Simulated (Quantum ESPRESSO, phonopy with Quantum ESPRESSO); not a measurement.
**Grüneisen parameters and expansion of AlP (F-43m)**

Wanted: mode Grüneisen parameters of AlP and a free-energy fit over volumes.

Experimental results on record:
- heat capacity C_P per formula unit 42 J/mol/K and bulk modulus 86 GPa near room temperature (given in “High-Throughput Prediction of Finite-Temperature Properties using the Quasi-Harmonic Approximation”, 2016, arXiv:1603.06924)

Calculated with Quantum ESPRESSO 7.5; DFT LDA, scalar-relativistic, plane waves, GBRV ultrasoft pseudopotentials.

This is a report of a sequence of runs, with most program output left out.

The database entry behind the starting cell differs from later determinations by our own check (0.1 to 0.3 % short, probably kX units), so it need not match the best structure at ambient conditions.

## 1. Starting point

Symmetry: F-43m, No. 216, cubic system. Conventional cell: a = 5.451 Å, b = 5.451 Å, c = 5.451 Å, α = 90.00°, β = 90.00°, γ = 90.00°. Nearest to Al lie 4 P at 2.36 Å. Nearest to P lie 4 Al at 2.36 Å. Farther neighbours are not listed.

## 2. Probe on a coarse mesh

Before spending time, one coarse run tells the gap and the pressure of the starting cell.

probe.in reads:

```
 &control
    calculation='scf',
    prefix='x',
    outdir='./tmp',
    pseudo_dir='./pseudo',
    tprnfor=.true.,
    tstress=.true.,
    verbosity='high',
 /
 &system
    ibrav=0,
    nat=2,
    ntyp=2,
    ecutwfc=40.0,
    ecutrho=240.0,
    occupations='smearing',
    smearing='gaussian',
    degauss=0.01,
 /
 &electrons
    conv_thr=1.0d-07,
    mixing_beta=0.7,
    electron_maxstep=100,
 /
ATOMIC_SPECIES
 Al     26.9815  Al.upf
 P      30.9738  P.upf
CELL_PARAMETERS angstrom
     0.000000000    2.725500000    2.725500000
     2.725500000    0.000000000    2.725500000
     2.725500000    2.725500000    0.000000000
ATOMIC_POSITIONS crystal
 Al     0.000000000   0.000000000   0.000000000
 P      0.250000000   0.250000000   0.250000000
K_POINTS automatic
 6 6 6 0 0 0
```

On the command line:

```bash
OMP_NUM_THREADS=1 mpirun -n 8 pw.x -nk 8 -in probe.in > probe.out
```

Elapsed: 1.2 s, on 8 MPI ranks of Arm Neoverse V2, shared host; 8.8 s of CPU time.

This step gave:

```yaml
volume_per_atom: 20.25 Å³
pressure: -0.8650 GPa
gap_on_the_k_mesh: 1.430 eV
```

The start is under -0.86 GPa at this level and looks like an insulator or semiconductor on this mesh.

## 3. Relaxation

Phonons are second derivatives about a minimum, so cell and atoms are relaxed first, inside the symmetry of the start.

relax.in reads:

```
 &control
    calculation='vc-relax',
    prefix='x',
    outdir='./tmp',
    pseudo_dir='./pseudo',
    tprnfor=.true.,
    tstress=.true.,
    forc_conv_thr=2.0d-05,
    etot_conv_thr=1.0d-07,
    nstep=40,
 /
 &system
    ibrav=0,
    nat=2,
    ntyp=2,
    ecutwfc=40.0,
    ecutrho=240.0,
    occupations='fixed',
    nbnd=6,
 /
 &electrons
    conv_thr=1.0d-11,
    mixing_beta=0.7,
    electron_maxstep=100,
 /
 &ions
 /
 &cell
    press_conv_thr=0.1,
 /
ATOMIC_SPECIES
 Al     26.9815  Al.upf
 P      30.9738  P.upf
CELL_PARAMETERS angstrom
     0.000000000    2.725500000    2.725500000
     2.725500000    0.000000000    2.725500000
     2.725500000    2.725500000    0.000000000
ATOMIC_POSITIONS crystal
 Al     0.000000000   0.000000000   0.000000000
 P      0.250000000   0.250000000   0.250000000
K_POINTS automatic
 8 8 8 0 0 0
```

On the command line:

```bash
OMP_NUM_THREADS=1 mpirun -n 8 pw.x -nk 8 -in relax.in > relax.out
```

It took 3.9 s on 8 MPI ranks.

Relaxation path:

| step | energy less that of the first step (eV) | largest force (eV/Å) | volume (Å³) |
| --- | --- | --- | --- |
| 1 | 0.0000 | 0.0000 | 40.49 |
| 2 | -0.0008 | 0.0000 | 40.31 |
| 3 | -0.0012 | 0.0000 | 40.08 |
| 4 | -0.0012 | 0.0000 | 40.08 |
| 5 | -0.0011 | 0.0000 | 40.08 |

| conventional cell, symmetrised | before | after | change |
| --- | --- | --- | --- |
| a (Å) | 5.451 | 5.432 | -0.3 % |
| b (Å) | 5.451 | 5.432 | -0.3 % |
| c (Å) | 5.451 | 5.432 | -0.3 % |
| volume (Å³/atom) | 20.25 | 20.04 | -1.0 % |

Final coordinates:

```xyz
2
Lattice="0.0000 2.7162 2.7162 2.7162 0.0000 2.7162 2.7162 2.7162 0.0000" Properties=species:S:1:pos:R:3 pbc="T T T"
Al    0.0000    0.0000    0.0000
P     1.3581    1.3581    1.3581
```

This step gave:

| Item | Value |
| --- | --- |
| volume per atom | 20.04 Å³ |
| pressure | -0.001 GPa |
| gap on the k-mesh | 1.415 eV |

After the last step pw.x solved the final cell once more on a basis chosen for it, which moves the energy without moving the atoms.

## 4. Ground state at this cell

A tight ground state at this cell gives the energy and pressure of this member.

scf.in reads:

```
 &control
    calculation='scf',
    prefix='x',
    outdir='./tmp',
    pseudo_dir='./pseudo',
    tprnfor=.true.,
    tstress=.true.,
 /
 &system
    ibrav=0,
    nat=2,
    ntyp=2,
    ecutwfc=40.0,
    ecutrho=240.0,
    occupations='fixed',
    nbnd=6,
 /
 &electrons
    conv_thr=1.0d-12,
    mixing_beta=0.7,
    electron_maxstep=100,
 /
ATOMIC_SPECIES
 Al     26.9815  Al.upf
 P      30.9738  P.upf
CELL_PARAMETERS angstrom
     0.000000000    2.716228198    2.716228198
     2.716228198    0.000000000    2.716228198
     2.716228198    2.716228198    0.000000000
ATOMIC_POSITIONS crystal
 Al     0.000000000   0.000000000   0.000000000
 P      0.250000000   0.250000000   0.250000000
K_POINTS automatic
 8 8 8 0 0 0
```

On the command line:

```bash
OMP_NUM_THREADS=1 mpirun -n 8 pw.x -nk 8 -in scf.in > scf.out
```

Run time: 1.6 s. Hardware: 8 MPI ranks; 13 s of CPU time.

On a basis chosen for the relaxed cell the pressure is -0.001 GPa, small enough for phonons.

## 5. Born charges and dielectric tensor

In a polar crystal the Born charges and ε∞ give the long-range dipole term that a finite supercell misses.

ph.in reads:

```
phonons
 &inputph
    prefix='x',
    outdir='./tmp',
    fildyn='x.dyn',
    tr2_ph=1.0d-18,
    epsil=.true.,
 /
0.000000000 0.000000000 0.000000000
```

scf.in is that of step 4.

On the command line:

```bash
OMP_NUM_THREADS=1 mpirun -n 8 ph.x -nk 8 -in ph.in > ph.out
```

Wall time 13 s (8 MPI ranks).

This step gave:

* Γ frequencies: -8.51, -8.51, -8.51, 441.5, 441.5, 441.5 cm⁻¹ (negative: imaginary)
* Γ symmetry: T_2 G_15 P_4 I+R, T_2 G_15 P_4 I+R, T_2 G_15 P_4 I+R, T_2 G_15 P_4 I+R, T_2 G_15 P_4 I+R, T_2 G_15 P_4 I+R

ε∞:

```
8.63 0.00 0.00
0.00 8.63 0.00
0.00 0.00 8.63
```

Born charge (rows field, columns displacement), before the sum rule (e), principal values of the symmetric part by kind of site:

| atom | atoms with these values | low | middle | high | mean |
| --- | --- | --- | --- | --- | --- |
| Al1 | 1 | 2.20 | 2.20 | 2.20 | 2.20 |
| P2 | 1 | -2.25 | -2.25 | -2.25 | -2.25 |

In full for P2:

```
-2.25  0.00  0.00
 0.00 -2.25  0.00
 0.00  0.00 -2.25
```

The Born charges sum to zero within 0.052 e; the rest is removed before use. Acoustic frequencies in this log differ from zero by the error of the sum rule, which ph.x does not impose.

## 6. A displaced supercell

One atom (for the harmonic constants) or a pair of atoms (for the cubic ones) is moved by a few hundredths of an ångström; the forces on all atoms give a column of force constants. The threshold is tight because the forces are small.

System of this step: AlP. The cell holds 54 atoms: 27 Al and 27 P. Cell: a = 11.524 Å, b = 11.524 Å, c = 11.524 Å, α = 60.0°, β = 60.0°, γ = 60.0°. It derives from AlP, repeated 3×3×3.

disp-00001.in reads:

```
 &control
    calculation='scf',
    prefix='x',
    outdir='./tmp',
    pseudo_dir='./pseudo',
    tprnfor=.true.,
    disk_io='none',
 /
 &system
    ibrav=0,
    nat=54,
    ntyp=2,
    ecutwfc=40.0,
    ecutrho=240.0,
    occupations='fixed',
    nbnd=110,
 /
 &electrons
    conv_thr=1.0d-11,
    mixing_beta=0.7,
    electron_maxstep=100,
 /
ATOMIC_SPECIES
 Al     26.9815  Al.upf
 P      30.9738  P.upf
CELL_PARAMETERS angstrom
     0.000000000    8.148684594    8.148684594
     8.148684594    0.000000000    8.148684594
     8.148684594    8.148684594    0.000000000
ATOMIC_POSITIONS crystal
 Al     0.001735511   0.000000000   0.000000000
 Al     0.333333333   0.000000000   0.000000000
 Al     0.666666667   0.000000000   0.000000000
 Al     0.000000000   0.333333333   0.000000000
 Al     0.333333333   0.333333333   0.000000000
 Al     0.666666667   0.333333333   0.000000000
 Al     0.000000000   0.666666667   0.000000000
 Al     0.333333333   0.666666667   0.000000000
[... 42 atom lines left out ...]
 P      0.750000000   0.416666667   0.750000000
 P      0.083333333   0.750000000   0.750000000
 P      0.416666667   0.750000000   0.750000000
 P      0.750000000   0.750000000   0.750000000
K_POINTS automatic
 2 2 2 0 0 0
```

On the command line:

```bash
OMP_NUM_THREADS=1 mpirun -n 4 pw.x -nk 4 -in disp-00001.in > disp-00001.out
```

Elapsed: 9.6 min, on 4 MPI ranks; 38 min of CPU time.

This step gave:

```yaml
gap_on_the_k_mesh: 1.408 eV
```

Force (size) by element, in eV/Å:

| element | atoms | mean | spread (r.m.s.) | least | largest |
| --- | --- | --- | --- | --- | --- |
| Al | 27 | 0.014 | 0.042 | 0.000 | 0.225 |
| P | 27 | 0.011 | 0.028 | 0.000 | 0.111 |

The atoms with the largest values:

| atom | x, y, z (Å) | force (eV/Å) |
| --- | --- | --- |
| Al1 | 0.00, 0.01, 0.01 | -0.006, -0.159, -0.159 |
| P28 | 1.36, 1.36, 1.36 | 0.057, 0.067, 0.067 |
| P30 | 1.36, 6.79, 6.79 | -0.052, 0.063, 0.063 |
| Al4 | 2.72, 0.00, 2.72 | 0.008, -0.012, 0.007 |
| Al10 | 2.72, 2.72, 0.00 | 0.008, 0.007, -0.012 |
| Al6 | 2.72, 5.43, 8.15 | -0.008, 0.007, -0.012 |
| Al12 | 2.72, 8.15, 5.43 | -0.008, -0.012, 0.007 |
| Al2 | 0.00, 2.72, 2.72 | -0.004, 0.010, 0.010 |

At this level the gap is 1.41 eV on the k-mesh of the self-consistent run, which can miss the band edges.

## 7. A displaced supercell

disp-00002.in, as its differences from disp-00001.in of step 6:

```diff
@@ -30,3 +30,3 @@
 ATOMIC_POSITIONS crystal
- Al     0.001735511   0.000000000   0.000000000
+ Al     0.000000000   0.000000000   0.000000000
  Al     0.333333333   0.000000000   0.000000000
@@ -57,3 +57,3 @@
  Al     0.666666667   0.666666667   0.666666667
- P      0.083333333   0.083333333   0.083333333
+ P      0.085068845   0.083333333   0.083333333
  P      0.416666667   0.083333333   0.083333333
```

On the command line:

```bash
OMP_NUM_THREADS=1 mpirun -n 4 pw.x -nk 4 -in disp-00002.in > disp-00002.out
```

Elapsed: 10 min, on 4 MPI ranks; 40 min of CPU time.

## 8. Lattice dynamics at this volume, V/V0 1

This step: DFT LDA, scalar-relativistic, plane waves, GBRV ultrasoft pseudopotentials (phonopy with Quantum ESPRESSO 4.10.0 / 7.5).

It took 10 min on 8 threads.

This step gave:

```yaml
point_group: -43m
highest_frequency: 494 cm⁻¹
debye_temperature_from_the_second_moment: 616 K
lowest_frequency_on_the_path: 0 cm⁻¹
zero_point_energy: 0.1129 eV/cell
gamma_frequencies: 0, 0, 0, 441.8, 441.8, 441.8 cm⁻¹ (negative: imaginary)
```

Phonopy, LO-TO term from ph.x's tensors. The phonon branches at the labelled points (cm⁻¹):

| point | branch 1 | branch 2 | branch 3 | branch 4 | branch 5 | branch 6 |
| --- | --- | --- | --- | --- | --- | --- |
| Γ | 0 | 0 | 0 | 442 | 442 | 494 |
| halfway | 113 | 113 | 216 | 426 | 426 | 472 |
| X | 141 | 141 | 360 | 408 | 408 | 408 |
| halfway | 141 | 157 | 350 | 392 | 409 | 422 |
| U | 139 | 188 | 331 | 374 | 413 | 434 |
| jump to K | 139 | 189 | 331 | 374 | 413 | 434 |
| halfway | 92 | 141 | 225 | 432 | 434 | 449 |
| Γ | 0 | 0 | 0 | 442 | 442 | 494 |
| halfway | 80 | 80 | 213 | 434 | 434 | 466 |
| L | 106 | 106 | 338 | 400 | 426 | 426 |
| halfway | 131 | 172 | 319 | 382 | 421 | 434 |
| W | 172 | 174 | 328 | 368 | 423 | 425 |
| halfway | 156 | 157 | 344 | 384 | 417 | 421 |
| X | 141 | 141 | 360 | 408 | 408 | 408 |

Harmonic. Thermo, by row:

| T (K) | F_vib (meV/atom) | S (J/mol-atom/K) | C_V (J/mol-atom/K) |
| --- | --- | --- | --- |
| 0 | 56.46 | 0 | 0 |
| 50 | 56.31 | 1.198 | 3.067 |
| 100 | 54.74 | 5.005 | 8.453 |
| 150 | 51.03 | 9.371 | 13.23 |
| 200 | 45.04 | 13.68 | 16.7 |
| 250 | 36.9 | 17.68 | 19 |
| 300 | 26.79 | 21.28 | 20.52 |
| 350 | 14.9 | 24.53 | 21.55 |
| 400 | 1.42 | 27.46 | 22.27 |
| 450 | -13.5 | 30.11 | 22.78 |
| 500 | -29.74 | 32.53 | 23.17 |
| 550 | -47.19 | 34.75 | 23.46 |
| 600 | -65.73 | 36.8 | 23.68 |
| 650 | -85.31 | 38.71 | 23.86 |
| 700 | -105.8 | 40.48 | 24.01 |
| 750 | -127.2 | 42.14 | 24.12 |
| 800 | -149.5 | 43.7 | 24.22 |
| 850 | -172.5 | 45.17 | 24.3 |
| 900 | -196.3 | 46.56 | 24.37 |
| 950 | -220.8 | 47.88 | 24.43 |
| 1000 | -245.9 | 49.14 | 24.47 |

The modes has structure finer than the step of the table below, so its rows give means over 25 cm⁻¹, whole bins alone (the curve runs from -10 to 518 cm⁻¹). Peaks (cm⁻¹: height): Al 139.4: 0.0160, 431.5: 0.0499; P 139.4: 0.0152, 318.7: 0.0141, 431.5: 0.0475.

Phonopy on the run's constants, 19x19x19 mesh, Gaussian sigma 3.8 cm⁻¹. The modes by wavenumber; means over each step; values in 1/cm⁻¹/cell:

| wavenumber (cm⁻¹) | Al | P |
| --- | --- | --- |
| 25 | 1.5e-4 | 1.8e-4 |
| 50 | 7.6e-4 | 8.7e-4 |
| 75 | 0.00202 | 0.00231 |
| 100 | 0.00594 | 0.00655 |
| 125 | 0.0120 | 0.0124 |
| 150 | 0.0114 | 0.0107 |
| 175 | 0.00755 | 0.00675 |
| 200 | 0.00250 | 0.00238 |
| 225 | 1.0e-3 | 0.00138 |
| 250 | 0.00139 | 0.00201 |
| 275 | 0.00211 | 0.00332 |
| 300 | 0.00328 | 0.00641 |
| 325 | 0.00302 | 0.00987 |
| 350 | 2.2e-4 | 0.00157 |
| 375 | 0.00782 | 0.00231 |
| 400 | 0.0102 | 0.00647 |
| 425 | 0.0375 | 0.0356 |
| 450 | 0.00821 | 0.00679 |
| 475 | 0.00257 | 0.00194 |
| 500 | 3.3e-4 | 2.7e-4 |

No LO-TO term. The modes at Γ (shares of kinetic energy by element, %):

| mode | frequency (cm⁻¹) | symmetry | Al % | P % |
| --- | --- | --- | --- | --- |
| 1 | 0.0 | T2 | 47 | 53 |
| 2 | 0.0 | T2 | 47 | 53 |
| 3 | 0.0 | T2 | 47 | 53 |
| 4 | 441.8 | T2 | 53 | 47 |
| 5 | 441.8 | T2 | 53 | 47 |
| 6 | 441.8 | T2 | 53 | 47 |

Displacements in mode 5 (441.8 cm⁻¹), the largest set to 1:
```
Al1  1.00  0.00  0.00
P2  -0.87  0.00  0.00
```

No mode is imaginary beyond numerical noise along the path.

The time given is that of the 2 pw.x runs on displaced cells behind this step, not all of which are shown.

## 9. Ground state at this cell, V/V0 1.015

This step: DFT LDA, scalar-relativistic, plane waves, GBRV ultrasoft pseudopotentials (Quantum ESPRESSO 7.5).

System of this step: AlP. It takes space group F-43m (No. 216, cubic). Conventional cell: a = 5.459 Å, b = 5.459 Å, c = 5.459 Å, α = 90.00°, β = 90.00°, γ = 90.00°. Nearest to Al lie 4 P at 2.36 Å. Nearest to P lie 4 Al at 2.36 Å. Farther neighbours are not listed.

Changes to scf.in since step 5:

```diff
@@ -26,5 +26,5 @@
 CELL_PARAMETERS angstrom
-     0.000000000    2.716228198    2.716228198
-     2.716228198    0.000000000    2.716228198
-     2.716228198    2.716228198    0.000000000
+     0.000000000    2.729741994    2.729741994
+     2.729741994    0.000000000    2.729741994
+     2.729741994    2.729741994    0.000000000
 ATOMIC_POSITIONS crystal
```

On the command line:

```bash
OMP_NUM_THREADS=1 mpirun -n 8 pw.x -nk 8 -in scf.in > scf.out
```

Wall time 1.6 s (8 MPI ranks).

At this level the gap is 1.44 eV on the k-mesh of the self-consistent run, which can miss the band edges.

## 10. Born charges and dielectric tensor

ph.in is that of step 5.

scf.in is that of step 9.

On the command line:

```bash
OMP_NUM_THREADS=1 mpirun -n 8 ph.x -nk 8 -in ph.in > ph.out
```

The job ended after 14 s (8 MPI ranks).

ε∞:

```
8.65 0.00 0.00
0.00 8.65 0.00
0.00 0.00 8.65
```

The Born charges sum to zero within 0.052 e; the rest is removed before use. Acoustic frequencies in this log differ from zero by the error of the sum rule, which ph.x does not impose.

## 11. Forces on a displaced cell

System of this step: AlP. The cell holds 54 atoms: 27 Al and 27 P. Its edges and angles: a = 11.581 Å, b = 11.581 Å, c = 11.581 Å, α = 60.0°, β = 60.0°, γ = 60.0°. It derives from AlP, repeated 3×3×3.

Changes to disp-00001.in since step 6:

```diff
@@ -26,7 +26,7 @@
 CELL_PARAMETERS angstrom
-     0.000000000    8.148684594    8.148684594
-     8.148684594    0.000000000    8.148684594
-     8.148684594    8.148684594    0.000000000
+     0.000000000    8.189225981    8.189225981
+     8.189225981    0.000000000    8.189225981
+     8.189225981    8.189225981    0.000000000
 ATOMIC_POSITIONS crystal
- Al     0.001735511   0.000000000   0.000000000
+ Al     0.001726920   0.000000000   0.000000000
  Al     0.333333333   0.000000000   0.000000000
```

On the command line:

```bash
OMP_NUM_THREADS=1 mpirun -n 4 pw.x -nk 4 -in disp-00001.in > disp-00001.out
```

Wall time 9.6 min (4 MPI ranks); 39 min of CPU time.

## 12. Lattice dynamics at this volume, V/V0 1.015

This step: DFT LDA, scalar-relativistic, plane waves, GBRV ultrasoft pseudopotentials (phonopy with Quantum ESPRESSO 4.10.0 / 7.5).

The job ended after 10 min (8 threads).

Phonopy, LO-TO term from ph.x's tensors. The phonon branches at the labelled points (cm⁻¹):

| point | branch 1 | branch 2 | branch 3 | branch 4 | branch 5 | branch 6 |
| --- | --- | --- | --- | --- | --- | --- |
| Γ | 0 | 0 | 0 | 434 | 434 | 486 |
| halfway | 114 | 114 | 213 | 417 | 417 | 465 |
| X | 144 | 144 | 354 | 398 | 398 | 402 |
| halfway | 144 | 160 | 344 | 386 | 399 | 413 |
| U | 142 | 190 | 325 | 368 | 403 | 424 |
| jump to K | 142 | 190 | 325 | 368 | 403 | 424 |
| halfway | 93 | 141 | 222 | 423 | 425 | 442 |
| Γ | 0 | 0 | 0 | 434 | 434 | 486 |
| halfway | 81 | 81 | 210 | 426 | 426 | 459 |
| L | 108 | 108 | 335 | 392 | 416 | 416 |
| halfway | 133 | 173 | 316 | 374 | 412 | 424 |
| W | 173 | 176 | 322 | 362 | 413 | 414 |
| halfway | 158 | 159 | 338 | 378 | 407 | 412 |
| X | 144 | 144 | 354 | 398 | 398 | 402 |

No mode is imaginary beyond numerical noise along the path. The highest zone-centre mode (no LO–TO term) moved by -1.8 % for a volume change of +1.5 %.

The time given is that of the 2 pw.x runs on displaced cells behind this step, not all of which are shown.

## 13. Self-consistent run, V/V0 0.985

This step: DFT LDA, scalar-relativistic, plane waves, GBRV ultrasoft pseudopotentials (Quantum ESPRESSO 7.5).

System of this step: AlP. The structure is cubic, space group F-43m (No. 216). Conventional cell: a = 5.405 Å, b = 5.405 Å, c = 5.405 Å, α = 90.00°, β = 90.00°, γ = 90.00°. Al has 4 P at 2.34 Å nearest. P has 4 Al at 2.34 Å nearest. Farther neighbours are not listed.

Changes to scf.in since step 10:

```diff
@@ -26,5 +26,5 @@
 CELL_PARAMETERS angstrom
-     0.000000000    2.729741994    2.729741994
-     2.729741994    0.000000000    2.729741994
-     2.729741994    2.729741994    0.000000000
+     0.000000000    2.702578580    2.702578580
+     2.702578580    0.000000000    2.702578580
+     2.702578580    2.702578580    0.000000000
 ATOMIC_POSITIONS crystal
```

On the command line:

```bash
OMP_NUM_THREADS=1 mpirun -n 8 pw.x -nk 8 -in scf.in > scf.out
```

Run time: 1.7 s. Hardware: 8 MPI ranks.

The run ends at a pressure of 1.40 GPa.

## 14. Born charges and dielectric tensor

ph.in is that of step 10.

scf.in is that of step 13.

On the command line:

```bash
OMP_NUM_THREADS=1 mpirun -n 8 ph.x -nk 8 -in ph.in > ph.out
```

Elapsed: 13 s, on 8 MPI ranks; 1.8 min of CPU time.

The Born charges sum to zero within 0.053 e; the rest is removed before use. Acoustic frequencies in this log differ from zero by the error of the sum rule, which ph.x does not impose.

## 15. Forces on a displaced cell

System of this step: AlP. The cell holds 54 atoms: 27 Al and 27 P. Cell: a = 11.466 Å, b = 11.466 Å, c = 11.466 Å, α = 60.0°, β = 60.0°, γ = 60.0°. It derives from AlP, repeated 3×3×3.

Changes to disp-00001.in since step 11:

```diff
@@ -26,7 +26,7 @@
 CELL_PARAMETERS angstrom
-     0.000000000    8.189225981    8.189225981
-     8.189225981    0.000000000    8.189225981
-     8.189225981    8.189225981    0.000000000
+     0.000000000    8.107735739    8.107735739
+     8.107735739    0.000000000    8.107735739
+     8.107735739    8.107735739    0.000000000
 ATOMIC_POSITIONS crystal
- Al     0.001726920   0.000000000   0.000000000
+ Al     0.001744277   0.000000000   0.000000000
  Al     0.333333333   0.000000000   0.000000000
```

On the command line:

```bash
OMP_NUM_THREADS=1 mpirun -n 4 pw.x -nk 4 -in disp-00001.in > disp-00001.out
```

Run time: 10 min. Hardware: 4 MPI ranks.

## 16. Phonons, V/V0 0.985

This step: DFT LDA, scalar-relativistic, plane waves, GBRV ultrasoft pseudopotentials (phonopy with Quantum ESPRESSO 4.10.0 / 7.5).

The job ended after 10 min (8 threads; 81 min of CPU time).

No mode is imaginary beyond numerical noise along the path. The highest zone-centre mode (no LO–TO term) moved by +1.8 % for a volume change of -1.5 %.

The time given is that of the 2 pw.x runs on displaced cells behind this step, not all of which are shown.

## 17. Ground state at this cell, V/V0 1.03

This step: DFT LDA, scalar-relativistic, plane waves, GBRV ultrasoft pseudopotentials (Quantum ESPRESSO 7.5).

System of this step: AlP. Symmetry: F-43m, No. 216, cubic system. The conventional cell has a = 5.486 Å, b = 5.486 Å, c = 5.486 Å, α = 90.00°, β = 90.00°, γ = 90.00°. Al has 4 P at 2.38 Å nearest. Nearest to P lie 4 Al at 2.38 Å. Farther neighbours are not listed.

Changes to scf.in since step 14:

```diff
@@ -26,5 +26,5 @@
 CELL_PARAMETERS angstrom
-     0.000000000    2.702578580    2.702578580
-     2.702578580    0.000000000    2.702578580
-     2.702578580    2.702578580    0.000000000
+     0.000000000    2.743123296    2.743123296
+     2.743123296    0.000000000    2.743123296
+     2.743123296    2.743123296    0.000000000
 ATOMIC_POSITIONS crystal
```

On the command line:

```bash
OMP_NUM_THREADS=1 mpirun -n 8 pw.x -nk 8 -in scf.in > scf.out
```

Run time: 1.7 s. Hardware: 8 MPI ranks; 13 s of CPU time.

The run ends at a pressure of -2.50 GPa.

(Part 1 of 2 ends here.)

[Logs are printed without paths, hosts, clocks, repeated set-up lines and the standing remarks that a program may print on its own settings, such as how far it seeks lower states.]

[Hosts, paths, dates, database ids (printed as entryN), source tags and the programs' standing remarks are cut or masked in the printed files.]

[A step with changed settings may run another functional than the one named; its input shows which.]

[Pressures of single members of a volume series are the stress at the run's cutoff; with an incomplete basis they can lie off −dE/dV of the same runs, and they are not shown converged.]
